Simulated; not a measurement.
# Si_O (−1) in a 54-atom cell of MgO (Fm-3m)

One charge state (−1) of a substitutional impurity in MgO (Fm-3m), run in a cell of 54 host atoms with 1 O taken out and 1 Si put in.

Calculated with an electronic-structure code; plane-wave PAW DFT, r2SCAN; relaxation and single points of a defect supercell at fixed charge in a uniform background.

### 1. Starting point

The cell holds 54 atoms: 27 Mg, 26 O and 1 Si. Its edges and angles: a = 8.925 Å, b = 8.925 Å, c = 8.925 Å, α = 60.0°, β = 60.0°, γ = 60.0°. It derives from MgO (space group Fm-3m). Nearest the centre at fractional (0.500, 0.500, 0.500): Si28 at 0.00 Å, Mg51 at 2.10 Å, Mg47 at 2.10 Å, Mg35 at 2.10 Å, Mg45 at 2.10 Å, Mg29 at 2.10 Å, Mg33 at 2.10 Å, O30 at 2.98 Å. The cell carries charge −1.

Screening for the image-charge correction: ε∞ = 3.24, ε0 = 10.37, from a response run on this crystal (DFPT, PBEsol) at that run's own cell.

The cell's shortest repeat is 8.9 Å.

The run is spin-polarised, with the moment locked to 1 μB.

### 2. Relaxing the atoms, r2SCAN

Random displacements of about 0.05 Å break the site symmetry at the start, so that the relaxation can reach a distorted minimum if there is one. Forces are taken at one point at (¼, ¼, ¼). The cell holds 1 electron more than the neutral one, with a uniform background that keeps it neutral on the whole. The electron count is odd, so at least one spin is unpaired; this run locks the moment at 1 μB.

Input file qm1_M1.relax/input.yaml:

```yaml
crystal:
  lattice:
    - [0.0, 6.31124291, 6.31124291]
    - [6.31124291, 0.0, 6.31124291]
    - [6.31124291, 6.31124291, 0.0]
  atoms:
    - { symbol: Mg, position: [0.0, 0.0, 0.0] }
    - { symbol: O, position: [0.16666667, 0.16666667, 0.16666667] }
    - { symbol: Mg, position: [0.0, 0.0, 0.33333333] }
    - { symbol: O, position: [0.16666667, 0.16666667, 0.5] }
    - { symbol: Mg, position: [0.0, 0.0, 0.66666667] }
    - { symbol: O, position: [0.16666667, 0.16666667, 0.83333333] }
    - { symbol: Mg, position: [0.0, 0.33333333, 0.0] }
    - { symbol: O, position: [0.16666667, 0.5, 0.16666667] }
    - { symbol: Mg, position: [0.0, 0.33333333, 0.33333333] }
    - { symbol: O, position: [0.16666667, 0.5, 0.5] }
    - { symbol: Mg, position: [0.0, 0.33333333, 0.66666667] }
    - { symbol: O, position: [0.16666667, 0.5, 0.83333333] }
    - { symbol: Mg, position: [0.0, 0.66666667, 0.0] }
    - { symbol: O, position: [0.16666667, 0.83333333, 0.16666667] }
    - { symbol: Mg, position: [0.0, 0.66666667, 0.33333333] }
    - { symbol: O, position: [0.16666667, 0.83333333, 0.5] }
    - { symbol: Mg, position: [0.0, 0.66666667, 0.66666667] }
    - { symbol: O, position: [0.16666667, 0.83333333, 0.83333333] }
    - { symbol: Mg, position: [0.33333333, 0.0, 0.0] }
    - { symbol: O, position: [0.5, 0.16666667, 0.16666667] }
    - { symbol: Mg, position: [0.33333333, 0.0, 0.33333333] }
    - { symbol: O, position: [0.5, 0.16666667, 0.5] }
    - { symbol: Mg, position: [0.33333333, 0.0, 0.66666667] }
    - { symbol: O, position: [0.5, 0.16666667, 0.83333333] }
    - { symbol: Mg, position: [0.33333333, 0.33333333, 0.0] }
    - { symbol: O, position: [0.5, 0.5, 0.16666667] }
    - { symbol: Mg, position: [0.33333333, 0.33333333, 0.33333333] }
    - { symbol: Si, position: [0.5, 0.5, 0.5] }
    - { symbol: Mg, position: [0.33333333, 0.33333333, 0.66666667] }
    - { symbol: O, position: [0.5, 0.5, 0.83333333] }
    - { symbol: Mg, position: [0.33333333, 0.66666667, 0.0] }
    - { symbol: O, position: [0.5, 0.83333333, 0.16666667] }
    - { symbol: Mg, position: [0.33333333, 0.66666667, 0.33333333] }
    - { symbol: O, position: [0.5, 0.83333333, 0.5] }
    - { symbol: Mg, position: [0.33333333, 0.66666667, 0.66666667] }
    - { symbol: O, position: [0.5, 0.83333333, 0.83333333] }
    - { symbol: Mg, position: [0.66666667, 0.0, 0.0] }
    - { symbol: O, position: [0.83333333, 0.16666667, 0.16666667] }
    - { symbol: Mg, position: [0.66666667, 0.0, 0.33333333] }
    - { symbol: O, position: [0.83333333, 0.16666667, 0.5] }
    - { symbol: Mg, position: [0.66666667, 0.0, 0.66666667] }
    - { symbol: O, position: [0.83333333, 0.16666667, 0.83333333] }
    - { symbol: Mg, position: [0.66666667, 0.33333333, 0.0] }
    - { symbol: O, position: [0.83333333, 0.5, 0.16666667] }
    - { symbol: Mg, position: [0.66666667, 0.33333333, 0.33333333] }
    - { symbol: O, position: [0.83333333, 0.5, 0.5] }
    - { symbol: Mg, position: [0.66666667, 0.33333333, 0.66666667] }
    - { symbol: O, position: [0.83333333, 0.5, 0.83333333] }
    - { symbol: Mg, position: [0.66666667, 0.66666667, 0.0] }
    - { symbol: O, position: [0.83333333, 0.83333333, 0.16666667] }
    - { symbol: Mg, position: [0.66666667, 0.66666667, 0.33333333] }
    - { symbol: O, position: [0.83333333, 0.83333333, 0.5] }
    - { symbol: Mg, position: [0.66666667, 0.66666667, 0.66666667] }
    - { symbol: O, position: [0.83333333, 0.83333333, 0.83333333] }
  host:
    repeats: [3, 3, 3]
    atoms:
      - { symbol: Mg, position: [0.0, 0.0, 0.0] }
      - { symbol: O, position: [0.5, 0.5, 0.5] }
total_charge: -1
basis:
  ecutwfc: 500
  xc_grid: 2
hamiltonian:
  xc: r2scan
  pseudopotentials: { kind: paw, paw: { folder: soft_1 } }
kpoints:
  mp_grid: { grid: [1, 1, 1], shift: [0.25, 0.25, 0.25] }
magnetization:
  spin_polarized: true
  initial_magnetization: 1
  spin_locking: { lock_magnetization: hard }
scf:
  occupations: { method: fixed }
  max_iter: 100
output:
  forces: true
  charged_corrections:
    epsilon: 3.24
    static_epsilon: 10.37
    defect_position: [0.5, 0.5, 0.5]
relax:
  f_tol: 0.02
  max_steps: 80
  random_displacement: { amplitude: 0.05, seed: 730 }
checkpoint:
  write: "../qm1_M1.relax.run"
  compress: false
  write_wavefunctions: true
  write_every: 100000
```

Run with:

```console
$ dft run input.yaml --threads 4 --pin off --max-ram 15073MiB --backend cpu --events-out ev --progress --plain --runs-dir out
```

Numbers of over 12 decimals in the logs are rounded to 6 here.

Log:

```text
[... repeated set-up lines and file paths are left out, and long positions are rounded to six places ...]
Warning: This run holds its total moment fixed (magnetization.spin_locking.lock_magnetization: hard) and mixes its density by anderson or broyden (scf.mixing.algorithm, typed or taken by auto). [...]
Engine: dft, aarch64-unknown-linux-gnu
Pseudopotentials: kind: paw
Pseudopotential: Mg, paw, valence charge 10, recommended cutoff 500 eV (meta_gga), soft_1/Mg.paw
Pseudopotential: O, paw, valence charge 6, recommended cutoff 500 eV (meta_gga), soft_1/O.paw
Pseudopotential: Si, paw, valence charge 4, recommended cutoff 500 eV (meta_gga), soft_1/Si.paw
Functional definition: r2SCAN
  parameter k0 = 0.174
  parameter k1 = 0.065
  parameter a1 = 4.9479
  exchange = r2scan_x(k0 = k0, k1 = k1, a1 = a1)
  correlation = r2scan_c
Crystal: 54 atoms, lattice volume = 502.776 Å³
Basis set: ecut = 500 eV, 12675 PW (Γ), exchange–correlation on 144×144×144 points (8 copies of the dense FFT grid, shifted against one another)
Bands: 270, of which v1, the nominal top of the filled ones, is band 216 counted from 1 (215 counted from 0)
Symmetry: 1 space group operations
k-points: 1
Non-local potential: Mg, projectors of the file, l = 0: 3, l = 1: 2, l = 2: 1
Non-local potential: O, projectors of the file, l = 0: 2, l = 1: 2, l = 2: 1
Non-local potential: Si, projectors of the file, l = 0: 2, l = 1: 2, l = 2: 1
PAW form: soft (Blöchl's): semilocal exchange-correlation on the pseudo side does not see the compensation charge
PAW frozen core: Mg, regenerated for the run's functional (the file was generated under x = pbe(κ = 0.804, μ = 0.219515), c = pbe(β = 0.066725))
PAW frozen core: O, regenerated for the run's functional (the file was generated under x = pbe(κ = 0.804, μ = 0.219515), c = pbe(β = 0.066725))
PAW frozen core: Si, regenerated for the run's functional (the file was generated under x = pbe(κ = 0.804, μ = 0.219515), c = pbe(β = 0.066725))
PAW one-centre angular grid: Mg, 302 points (default); XC on 224 Gauss nodes
PAW one-centre angular grid: O, 302 points (default); XC on 160 Gauss nodes
PAW one-centre angular grid: Si, 302 points (default); XC on 160 Gauss nodes
Initial density: superposition of atomic densities (chi_scale 0.1, normalization cell, long waves kept (reshape's long-wave potential 0.41 eV rms))
Starting moments: Σ|m| = 1 μB on 54 of 54 sites
Initial wavefunctions: pseudopotential atomic-orbital guess
Functional: x = r2scan, c = r2scan; τ floored in thin density (d = 2e-4 eV/Å³)
SCF iter   1: F=—  HF=-67493.566366 eV  |F-HF|=—  |Δ(HF+E_count)|=         —  Δρ=4.19e-2 (↑3.85e-2 ↓4.19e-2)  dr2=4.60e1  dr2_τ=3.86e-1  dr2_m=6.26e-2  M=1.000 μB ∫|m|=1.033 μB  β_m=1.20  ethr=3.10e-3  ⟨swp⟩=6.0  Hψ=1571  notcnv=0  defer=100
preconditioner: auto → Resta (q_TF=auto, 2.659 Å⁻¹)  ε∞=3.1  [insulator: Δε(μ)=0.016 eV  Ē_g=16.587 eV  n_scr=168 (ndim 8)  ℏωp=24.3 eV  f_vac=0.000  ε∞_Penn≈3.1]
spin=Collinear: Resta preconditioning applied to the charge; magnetization (m = ρ↑ − ρ↓) channel mixes plain (no charge-response kernel on spin).
SCF iter   2: F=—  HF=-67494.440455 eV  |F-HF|=—  |Δ(HF+E_count)|=   8.74e-1  Δρ=2.80e-2 (↑2.80e-2 ↓2.70e-2)  dr2=1.67e1  dr2_τ=8.95e-2  dr2_m=1.43e-1  M=1.000 μB ∫|m|=1.234 μB  β_m=1.20  ethr=3.10e-3  ⟨swp⟩=3.0  Hψ=752  notcnv=0  defer=103  κ⁻¹=1.0e0(r=1)
SCF iter   3: F=—  HF=-67495.507324 eV  |F-HF|=—  |Δ(HF+E_count)|=    1.07e0  Δρ=1.52e-2 (↑1.32e-2 ↓1.52e-2)  dr2=3.56e0  dr2_τ=4.63e-2  dr2_m=1.39e-1  M=1.000 μB ∫|m|=1.427 μB  β_m=1.20  ethr=3.10e-3  ⟨swp⟩=3.0  Hψ=758  notcnv=0  defer=105  κ⁻¹=1.7e-1(r=2)
SCF iter   4: F=—  HF=-67496.574235 eV  |F-HF|=—  |Δ(HF+E_count)|=    1.07e0  Δρ=6.37e-3 (↑6.37e-3 ↓5.98e-3)  dr2=6.10e-1  dr2_τ=1.01e-2  dr2_m=7.01e-3  M=1.000 μB ∫|m|=1.333 μB  β_m=1.20  ethr=8.26e-4  ⟨swp⟩=2.5  Hψ=769  notcnv=0  defer=105  κ⁻¹=3.7e-2(r=3)
SCF iter   5: F=—  HF=-67496.892598 eV  |F-HF|=—  |Δ(HF+E_count)|=   3.18e-1  Δρ=3.33e-3 (↑3.32e-3 ↓3.33e-3)  dr2=1.37e-1  dr2_τ=2.13e-3  dr2_m=7.17e-4  M=1.000 μB ∫|m|=1.239 μB  β_m=1.20  ethr=1.41e-4  ⟨swp⟩=2.5  Hψ=744  notcnv=0  defer=105  κ⁻¹=4.8e-3(r=4)
SCF iter   6: F=—  HF=-67496.926878 eV  |F-HF|=—  |Δ(HF+E_count)|=   3.43e-2  Δρ=1.81e-3 (↑1.64e-3 ↓1.81e-3)  dr2=3.66e-2  dr2_τ=5.39e-4  dr2_m=9.80e-4  M=1.000 μB ∫|m|=1.219 μB  β_m=1.20  ethr=3.18e-5  ⟨swp⟩=2.5  Hψ=680  notcnv=0  defer=105  κ⁻¹=8.4e-4(r=5)
SCF iter   7: F=—  HF=-67496.941179 eV  |F-HF|=—  |Δ(HF+E_count)|=   1.43e-2  Δρ=5.14e-4 (↑4.85e-4 ↓5.14e-4)  dr2=3.73e-3  dr2_τ=4.40e-5  dr2_m=4.87e-5  M=1.000 μB ∫|m|=1.226 μB  β_m=1.20  ethr=8.49e-6  ⟨swp⟩=3.0  Hψ=842  notcnv=0  defer=105  κ⁻¹=1.8e-4(r=6)
SCF iter   8: F=—  HF=-67496.942496 eV  |F-HF|=—  |Δ(HF+E_count)|=   1.32e-3  Δρ=2.98e-4 (↑2.75e-4 ↓2.98e-4)  dr2=1.18e-3  dr2_τ=1.23e-5  dr2_m=1.37e-5  M=1.000 μB ∫|m|=1.228 μB  β_m=1.20  ethr=8.65e-7  ⟨swp⟩=2.0  Hψ=726  notcnv=0  defer=105  κ⁻¹=2.6e-5(r=7)
SCF iter   9: F=—  HF=-67496.942777 eV  |F-HF|=—  |Δ(HF+E_count)|=   2.80e-4  Δρ=1.53e-4 (↑1.49e-4 ↓1.53e-4)  dr2=4.04e-4  dr2_τ=3.18e-6  dr2_m=1.95e-6  M=1.000 μB ∫|m|=1.225 μB  β_m=1.20  ethr=2.75e-7  ⟨swp⟩=2.0  Hψ=880  notcnv=0  defer=105  κ⁻¹=5.2e-6(r=8)
SCF iter  10: F=—  HF=-67496.942846 eV  |F-HF|=—  |Δ(HF+E_count)|=   6.97e-5  Δρ=5.45e-5 (↑4.93e-5 ↓5.45e-5)  dr2=3.26e-5  dr2_τ=3.45e-7  dr2_m=1.64e-6  M=1.000 μB ∫|m|=1.225 μB  β_m=1.20  ethr=9.38e-8  ⟨swp⟩=2.5  Hψ=1092  notcnv=0  defer=105  κ⁻¹=3.2e-6(r=8)
SCF iter  11: F=—  HF=-67496.942842 eV  |F-HF|=—  |Δ(HF+E_count)|=   4.25e-6  Δρ=3.50e-5 (↑3.04e-5 ↓3.50e-5)  dr2=9.17e-6  dr2_τ=1.18e-7  dr2_m=8.01e-7  M=1.000 μB ∫|m|=1.225 μB  β_m=1.20  ethr=2.32e-9  ⟨swp⟩=4.0  Hψ=1572  notcnv=0  κ⁻¹=4.6e-6(r=8)
SCF iter  12: F=—  HF=-67496.942847 eV  |F-HF|=—  |Δ(HF+E_count)|=   4.51e-6  Δρ=2.81e-5 (↑1.32e-5 ↓2.81e-5)  dr2=6.42e-6  dr2_τ=4.33e-8  dr2_m=5.57e-7  M=1.000 μB ∫|m|=1.225 μB  β_m=1.20  ethr=2.13e-9  ⟨swp⟩=4.0  Hψ=1573  notcnv=0  κ⁻¹=3.2e-6(r=8)
SCF iter  13: F=—  HF=-67496.942850 eV  |F-HF|=—  |Δ(HF+E_count)|=   3.11e-6  Δρ=2.65e-5 (↑1.32e-5 ↓2.65e-5)  dr2=6.10e-6  dr2_τ=4.24e-8  dr2_m=4.43e-7  M=1.000 μB ∫|m|=1.225 μB  β_m=1.20  ethr=1.49e-9  ⟨swp⟩=4.0  Hψ=1370  notcnv=0  κ⁻¹=2.0e-6(r=8)
SCF iter  14: F=—  HF=-67496.942853 eV  |F-HF|=—  |Δ(HF+E_count)|=   3.14e-6  Δρ=2.44e-5 (↑1.29e-5 ↓2.44e-5)  dr2=5.38e-6  dr2_τ=3.81e-8  dr2_m=3.40e-7  M=1.000 μB ∫|m|=1.225 μB  β_m=1.20  ethr=1.42e-9  ⟨swp⟩=4.0  Hψ=1377  notcnv=0  κ⁻¹=1.3e-6(r=8)
[...]
SCF iter   3: F=—  HF=-67500.243514 eV  |F-HF|=—  |Δ(HF+E_count)|=   2.08e-5  Δρ=6.93e-5 (↑4.70e-5 ↓6.93e-5)  dr2=7.03e-5  dr2_τ=3.14e-7  dr2_m=9.85e-7  M=1.000 μB ∫|m|=1.235 μB  β_m=1.20  ethr=1.96e-8  ⟨swp⟩=2.5  Hψ=612  notcnv=0  defer=102  κ⁻¹=3.6e-2(r=2)
SCF iter   4: F=—  HF=-67500.243524 eV  |F-HF|=—  |Δ(HF+E_count)|=   1.02e-5  Δρ=4.19e-5 (↑3.47e-5 ↓4.19e-5)  dr2=4.06e-5  dr2_τ=3.01e-8  dr2_m=7.81e-8  M=1.000 μB ∫|m|=1.235 μB  β_m=1.20  ethr=1.63e-8  ⟨swp⟩=3.0  Hψ=921  notcnv=0  defer=102  κ⁻¹=7.7e-3(r=3)
SCF iter   5: F=—  HF=-67500.243514 eV  |F-HF|=—  |Δ(HF+E_count)|=   9.37e-6  Δρ=8.11e-6 (↑6.39e-6 ↓8.11e-6)  dr2=4.84e-7  dr2_τ=7.69e-9  dr2_m=1.11e-7  M=1.000 μB ∫|m|=1.235 μB  β_m=1.20  ethr=9.43e-9  ⟨swp⟩=3.0  Hψ=776  notcnv=0  defer=102  κ⁻¹=5.8e-4(r=4)
SCF iter   6: F=—  HF=-67500.243515 eV  |F-HF|=—  |Δ(HF+E_count)|=   7.16e-7  Δρ=6.81e-6 (↑3.41e-6 ↓6.81e-6)  dr2=3.50e-7  dr2_τ=2.47e-9  dr2_m=4.07e-8  M=1.000 μB ∫|m|=1.235 μB  β_m=1.20  ethr=1.12e-10  ⟨swp⟩=3.5  Hψ=987  notcnv=0  defer=102  κ⁻¹=4.7e-4(r=5)
SCF iter   7: F=—  HF=-67500.243516 eV  |F-HF|=—  |Δ(HF+E_count)|=   4.97e-7  Δρ=4.03e-6 (↑2.16e-6 ↓4.03e-6)  dr2=1.31e-7  dr2_τ=9.37e-10  dr2_m=1.19e-8  M=1.000 μB ∫|m|=1.235 μB  β_m=1.20  ethr=8.13e-11  ⟨swp⟩=3.0  Hψ=919  notcnv=0  defer=102  κ⁻¹=1.1e-4(r=6)
SCF iter   8: F=—  HF=-67500.243516 eV  |F-HF|=—  |Δ(HF+E_count)|=   1.92e-7  Δρ=1.68e-6 (↑1.02e-6 ↓1.68e-6)  dr2=2.75e-8  dr2_τ=1.95e-10  dr2_m=1.45e-9  M=1.000 μB ∫|m|=1.235 μB  β_m=1.20  ethr=2.32e-11  ⟨swp⟩=4.5  Hψ=1531  notcnv=0  κ⁻¹=4.7e-5(r=7)
SCF iter   9: F=-67500.243516 eV  HF=-67500.243516 eV  |F-HF|=1.60e-10  |Δ(HF+E_count)|=   2.52e-8  Δρ=7.87e-7 (↑6.60e-7 ↓7.87e-7)  dr2=8.23e-9  dr2_τ=4.81e-11  dr2_m=2.10e-10  M=1.000 μB ∫|m|=1.235 μB  ethr=6.38e-12  ⟨swp⟩=4.0  Hψ=1283  notcnv=0
SCF 12 converged in 9 iterations: F = -67500.243516 eV  dr2 = 8.23e-9
relax step  12: F+E_penalty+E_count = -67500.24351587 eV  Δ(F+E_penalty+E_count) = -4.680e-5 eV  max|allowed force component| = 6.937e-3 eV/Å  Δτ_max = 0.0023 Å  (9 SCF iters, accepted)
NSCF: frozen V_eff on 1 k-points
the band table was solved once a step of the walk had ended and its energy, with any forces and stress, was formed, with the checks that follow a solve (2249 applications of the Hamiltonian). They found nothing against the state; [...]
iter 1 solved again at ethr=1.91e-12 eV; its pass at ethr=3.10e-3 eV (dr2=8.21e-9 eV) is discarded
SCF iter   1: F=—  HF=-67500.243516 eV  |F-HF|=—  |Δ(HF+E_count)|=         —  Δρ=7.87e-7 (↑6.60e-7 ↓7.87e-7)  dr2=8.23e-9  dr2_τ=4.80e-11  dr2_m=2.10e-10  M=1.000 μB ∫|m|=1.235 μB  β_m=1.20  ethr=1.91e-12  ⟨swp⟩=2.5  Hψ=1836  notcnv=0
SCF iter   2: F=-67500.243516 eV  HF=-67500.243516 eV  |F-HF|=2.76e-10  |Δ(HF+E_count)|=   1.99e-9  Δρ=6.92e-7 (↑5.01e-7 ↓6.92e-7)  dr2=6.11e-9  dr2_τ=2.67e-11  dr2_m=1.34e-10  M=1.000 μB ∫|m|=1.235 μB  ethr=1.91e-12  ⟨swp⟩=3.0  Hψ=1020  notcnv=0
SCF 13 converged in 2 iterations: F = -67500.243516 eV  dr2 = 6.11e-9
NSCF: frozen V_eff on 1 k-points
the band table was solved once a step of the walk had ended and its energy, with any forces and stress, was formed, with the checks that follow a solve (1579 applications of the Hamiltonian). They found nothing against the state; [...]
SCF converged after 2 iterations
Stability not checked: this state was not tested for a lower state beside it, because the mixer in use, unlike msr1, does not test its closes by its own steps (another_mixer; see scf.mixing.algorithm and scf.lower_state_search)
Magnetization: 1.0000 μB (216.0000 up, 215.0000 down)
Absolute magnetization: 1.2317 μB (∫|ρ↑−ρ↓|, with the PAW one-centre terms)
Spin contamination: 0.0113 ħ² per cell (⟨S²⟩ above its minimum at these occupations)
Per-site moments (μB) at R_I (Å): [(-9.399800893806516e-6, 0.851516), (-0.000544438, 0.863679), (0.000138363, 0.841733), [... 51 left out ...]
Free energy (F): -67500.243516 eV
Harris-Foulkes:  -67500.243516 eV  (|F-HF|=2.76e-10)
Internal energy: -67500.243516 eV  (E = F + TS)
E sigma→0 (E₀):  -67500.243516 eV
Fermi energy:    11.705680 (↑ 11.535712, ↓ 11.705680) eV
--- Per-component energies (eV) ---
  E_band       = -8338.581637
  E_kinetic    = 6514.962951
  E_local      = -45979.013048  (includes V_loc(G=0)·N_el)
  E_nonlocal   = 6641.385483
  E_hartree    = 15393.256361
  E_xc         = -2664.554071
  E_vxc        = -3811.370775  (∫ρ·V_xc dr)
  E_paw        = -13020.043197  (= ΣΔE_a)
  E_vpaw       = -2731.756791  (= ΣTr[D̂ρ^β])
  E_aug_tail   = 0.007118  (compensation charges beyond the density's cutoff)
  E_vtau       = 240.690702  (kinetic-family band-sum trace: ∫τ·v_τ [+ j·A + Jᵃ·Aᵃ] dr)
  E_ewald      = -34384.630592
  E_core_change = -1.614520  (= ΣΔE_core)
  E_smearing   = -0.000000  (= −TS)
  E_closure    = 0.000000  (closes the sum)
  E_deformation_potential = -18.641816  (in the stress; not in F)
  Σ components = -67500.243516   (vs F -67500.243516, Δ=0.00e0)
--- Forces (eV/Å), atoms counted from 1 ---
  atom   1  Mg     0.00062300     0.00011474    -0.00053012
  atom   2  O      0.00321201     0.00031033    -0.00086999
  [... 9 atoms left out ...]
  atom  12  O     -0.00137434     0.00006280     0.00102791
  [... 15 atoms left out ...]
  atom  28  Si     0.00002230     0.00034685    -0.00045809
  atom  29  Mg    -0.00455286     0.00331598    -0.00092360
  atom  30  O      0.00112914     0.00006093    -0.00189036
  [... 1 atom left out ...]
  atom  32  O     -0.00181350    -0.00290802     0.00424367
  atom  33  Mg     0.00267458    -0.00087794    -0.00107709
  [... 1 atom left out ...]
  atom  35  Mg     0.00112580    -0.00125305     0.00650846
  [... 9 atoms left out ...]
  atom  45  Mg    -0.00032276     0.00117769    -0.00732738
  [... 1 atom left out ...]
  atom  47  Mg    -0.00105239     0.00069015    -0.00045841
  [... 3 atoms left out ...]
  atom  51  Mg     0.00603219    -0.00270558    -0.00023436
  [... 3 atoms left out ...]
  max |Σ_I F_I| component: 3.14e-2 eV/Å
--- Charged-cell corrections in eV (Makov–Payne, q = -1.000 e, ε = 10.370) ---
  F (periodic)     = -67500.243516  (uncorrected; the corrections below are reported, never added to it)
  E_corr1          = +0.252188  (monopole, q²α_M/2εL)
  F Makov-Payne    = -67499.991328  (F + E_corr1; no measured alignment; for a localised charge, not one spread in a band: unchecked)
  no potential alignment in this run, which stands beside a crystal: run the host's input off dft write-host-input, and read the two finished runs by dft place-levels (neither reads a slab, a wire or a sheet, whose cell leaves a vacuum)
--- Band table (eV) ---
  k-point 0 ↑: bands = ["-67.1962", "-67.1691", "-67.1689", "-67.1673", [... 262 left out ...] "21.4432", "21.5005", "21.5167", "21.5688"]
  k-point 0 ↓: bands = ["-67.1962", "-67.1692", "-67.1690", "-67.1674", [... 262 left out ...] "21.4567", "21.5345", "21.5420", "21.5828"]
--- Relaxed structure (12 steps of the walk, 12 accepted, 0 SCFs on fresh bases) ---
  F+E_penalty+E_count = -67500.24351587 eV   max|allowed force component| = 6.937e-3 eV/Å
  atoms:
    - { symbol: Mg, position: [-0.000977, 0.000154, 0.001150] }
    - { symbol: O, position: [0.165862, 0.165106, 0.167977] }
    [... 9 atoms left out ...]
    - { symbol: O, position: [0.152522, 0.500152, 0.847654] }
    [... 15 atoms left out ...]
    - { symbol: Si, position: [0.499048, 0.500158, 0.501115] }
    - { symbol: Mg, position: [0.312916, 0.325539, 0.680746] }
    - { symbol: O, position: [0.499338, 0.499872, 0.847415] }
    [... 1 atom left out ...]
    - { symbol: O, position: [0.498682, 0.841365, 0.159830] }
    - { symbol: Mg, position: [0.318540, 0.674109, 0.320526] }
    [... 1 atom left out ...]
    - { symbol: Mg, position: [0.319340, 0.674748, 0.687263] }
    [... 9 atoms left out ...]
    - { symbol: Mg, position: [0.678741, 0.325560, 0.314980] }
    [... 1 atom left out ...]
    - { symbol: Mg, position: [0.679553, 0.326188, 0.681714] }
    [... 3 atoms left out ...]
    - { symbol: Mg, position: [0.685189, 0.674757, 0.321485] }
    [... 3 atoms left out ...]
```

Elapsed: 6.3 min, on 4 threads of Arm Neoverse V1, shared host; peak memory 2.4 GiB.

The steps of the relaxation:

```csv
step,energy less that of the first step (eV),largest force component (eV/Å)
1,0.0000,5.2946
2,-2.5848,1.2033
3,-3.1733,0.5532
4,-3.1969,0.5601
5,-3.2872,0.1762
6,-3.2959,0.0313
7,-3.2967,0.0338
8,-3.2988,0.0425
9,-3.2997,0.0309
10,-3.3006,0.0078
11,-3.3006,0.0077
12,-3.3007,0.0069
```

The atoms that moved most (Å, from the sites as typed, ahead of the random displacement, the mean shift of all atoms taken out):

```csv
atom,dx,dy,dz,length
Mg33,-0.042,-0.175,-0.041,0.185
Mg47,0.042,0.175,0.041,0.185
Mg51,-0.032,0.041,0.173,0.181
Mg45,-0.173,-0.041,0.032,0.181
Mg29,0.031,-0.041,-0.173,0.180
Mg35,0.173,0.041,-0.032,0.180
O44,-0.083,0.000,0.083,0.118
O12,0.083,0.000,-0.083,0.118
```

The largest force component ends at 0.0069 eV/Å, within the tolerance of 0.02 eV/Å. The energy fell by 3.30 eV, counted from the randomly displaced start.

Neighbours of Si28 at the end:

```csv
atom,distance (Å)
Mg45,2.277
Mg35,2.277
Mg51,2.277
Mg29,2.277
Mg33,2.280
Mg47,2.280
O32,3.046
O24,3.046
O40,3.047
O16,3.047
O34,3.059
O22,3.059
O30,3.091
O26,3.091
O46,3.091
O10,3.091
```

(Part 1 of 2 ends here.)

[Logs are printed without paths, hosts, clocks, repeated set-up lines and the standing remarks that a program may print on its own settings, such as how far it seeks lower states.]

[Hosts, paths, dates, database ids (printed as entryN), source tags and the programs' standing remarks are cut or masked in the printed files.]

[A defect's name tells the site on which it was built; relaxed atoms can leave that site.]

[For some hosts the program warned that the k-mesh of the response run may be too coarse for force constants and the static dielectric constant; such warnings are not shown here.]
